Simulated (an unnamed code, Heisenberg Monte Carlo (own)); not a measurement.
**MnNi3: a mean-field model with two kinds of site, by hand**

MnNi3 holds two kinds of magnetic site. Work out the mean-field ordering temperature by hand from the computed couplings, and check the program's value.

Calculated with the unnamed code; PBEsol; plane-wave spin-polarised DFT, collinear, default PAW files, exchange couplings from one run's states.

In doubt: couplings from runs with rigid moments are approximate, which bears on exchange couplings and what follows from them.

## Step 1: The starting structure

It takes space group Pm-3m (No. 221, cubic). The conventional cell has a = 3.593 Å, b = 3.593 Å, c = 3.593 Å, α = 90.00°, β = 90.00°, γ = 90.00°. Nearest to Mn lie 12 Ni at 2.54 Å. Nearest to Ni lie 4 Mn at 2.54 Å and 8 Ni at 2.54 Å. Farther neighbours are not listed.

## Step 2: Given

input.yaml

```yaml
crystal:
  lattice:
    - [3.593, 0.0, 0.0]
    - [0.0, 3.593, 0.0]
    - [0.0, 0.0, 3.593]
  atoms:
    - { symbol: Mn, position: [0.0, 0.0, 0.0], spin: 3.2 }
    - { symbol: Ni, position: [0.0, 0.5, 0.5], spin: 0.5 }
    - { symbol: Ni, position: [0.5, 0.0, 0.5], spin: 0.5 }
    - { symbol: Ni, position: [0.5, 0.5, 0.0], spin: 0.5 }
magnetization:
  spin_polarized: true
kpoints:
  mp_grid: { grid: [12, 12, 12] }
  band_path:
    path:
      - [0.0, 0.0, 0.0]
      - [0.0, 0.5, 0.0]
      - [0.5, 0.5, 0.0]
      - [0.0, 0.0, 0.0]
      - [0.5, 0.5, 0.5]
      - [0.0, 0.5, 0.0]
      - [0.5, 0.5, 0.5]
    npoints: 11
hamiltonian:
  xc: pbesol
scf:
  occupations: { method: fermi_dirac, width: 0.1 }
  lower_state_search: "off"
output:
  write_bands: true
  eigenstates:
    nscf_kmesh: { grid: [12, 12, 12] }
    top_band: c70
    exchange_couplings: { magnetic: [{ species: Mn }, { species: Ni }] }
checkpoint:
  read: ground.run
```

Command:

```console
$ dft run input.yaml --threads 4 --pin off --max-ram 8192MiB --backend cpu --events-out ev --progress --plain --runs-dir out
```

Numbers of over 12 decimals in the logs are rounded to 6 here.

The log of the run:

```text
[...]
k-point 0 ↑: bands = [... 31 lower, 16.7030, 16.8645, 16.8645, 17.1934, 17.1934, 17.1934, 19.4366, 19.4366, ... 6 higher]
  k-point 1 ↑: bands = [... 31 lower, 16.7031, 16.8238, 16.8388, 17.0476, 17.0476, 17.1932, 18.9937, 19.7418, ... 6 higher]
  k-point 2 ↑: bands = [... 31 lower, 16.7033, 16.7050, 16.7710, 16.8142, 16.8142, 17.1925, 18.0026, 20.4559, ... 6 higher]
  k-point 83 ↓: bands = [... 31 lower, 17.0081, 17.2774, 17.2774, 17.2774, 18.6360, 18.6360, 18.6360, 19.3405, ... 6 higher]
[key lines of the parts left out:]
SCF converged after 2 iterations
Magnetization: 4.7179 μB (36.8589 up, 32.1411 down)
Free energy (F): -21283.939388 eV
Fermi energy:    17.080105 eV
```

Wall time 31 min (4 threads of Arm Neoverse V2, shared host); peak memory 3 GiB.

This run about the ferromagnetic state, at constrained moments, gave the couplings below, with E = −Σ J_ij e_i·e_j over ordered pairs of unit vectors. The magnetic atoms fall into two kinds: Mn(A) (Mn1) and Ni(B) (Ni2, Ni3 and Ni4). For one atom of each kind the table lists the shells whose term z × |J| reaches 5 % of the larger total from either end (a cut chosen so that the result stays within 4 % of the full sum); s is +1 for parallel and −1 for opposed moments in this state.

| from | to | distance (Å) | z | s | J (meV) | z s J (meV) |
| --- | --- | --- | --- | --- | --- | --- |
| Mn(A) | Mn(A) | 3.59 | 6 | +1 | 4.79 | 28.7 |
| Mn(A) | Mn(A) | 6.22 | 8 | +1 | 1.26 | 10.1 |
| Mn(A) | Ni(B) | 2.54 | 12 | +1 | 6.22 | 74.6 |
| Mn(A) | Ni(B) | 4.40 | 24 | +1 | 0.619 | 14.9 |
| Ni(B) | Mn(A) | 2.54 | 4 | +1 | 6.22 | 24.9 |
| Ni(B) | Mn(A) | 4.40 | 8 | +1 | 0.619 | 4.95 |
| Ni(B) | Ni(B) | 2.54 | 8 | +1 | 3.11 | 24.9 |

## Step 3: The molecular fields

Let m_A and m_B be the thermal means along each atom's own direction. Each pair counts twice, so an atom of kind a feels h_a = 2 Σ_b M_ab m_b, with M_ab the sum of z s J from a to the atoms of kind b. For classical unit spins m_a ≈ h_a/(3 k_BT) near the transition, so order sets in where k_BT = (2/3) λ, with λ the largest eigenvalue of M.

| M (meV) | to Mn(A) | to Ni(B) |
| --- | --- | --- |
| from Mn(A) | 38.82 | 89.50 |
| from Ni(B) | 29.83 | 24.88 |

λ = (M_AA + M_BB)/2 + √[((M_AA − M_BB)/2)² + M_AB M_BA] = 31.85 + √[(6.970)² + 2670] = 84.0 meV, so T = 2 × 83.99 / (3 × 0.08617) = 650 K. The program, with all shells, gives 654 K.

## Step 4: Outcome

* largest eigenvalue of M: 84.0 meV
* mean-field temperature by hand: 650 K
* mean-field temperature of the program: 654 K

What this shows: The 2 × 2 matrix gives a mean-field temperature of 650 K, 0.70 % from the program's value. The eigenvector has m_B/m_A = 0.50: just below the transition Mn(A) carries the larger order. With fluctuations the other estimates are 529 K by Tyablikov, 491 K by Monte Carlo (own code), smoothed heat-capacity peak and 556 K by its susceptibility peak.

Caveats: On simple test lattices, Monte Carlo cells of this size put the heat-capacity peak about 5 % under the transition. In sibling runs with other settings (the kind of rotation, doping and strain; 9 of 9 at rigid moments) the mean-field temperature, where this order stays the lowest by its couplings, runs from 435 to 715 K; it is not, or not firmly, in 1 (-1.6 electrons a cell). This exercise is set only for crystals whose listed pairs give the program's mean-field value within 4 %, so that agreement is no test of the method. Temperatures are for classical spins of fixed length. Moments collapsed or turned in other starts, so a Heisenberg model is a rough guide here. The cell is a database entry; whether it is the phase that this substance takes at low temperature was not checked, so the results belong to this structure alone. The program's own search for lower states was off in the run that this rests on.

[Logs and program files are shortened in this print: banners, set-up blocks, solver, clock and traceback lines can be left out without a mark of their own.]

[Logs are printed without paths, hosts, clocks, repeated set-up lines and the standing remarks that a program may print on its own settings, such as how far it seeks lower states.]

[Hosts, paths, dates, database ids (printed as entryN), source tags and the programs' standing remarks are cut or masked in the printed files.]

[Where a cell is said to come from a database of computed structures, the database is the Materials Project.]
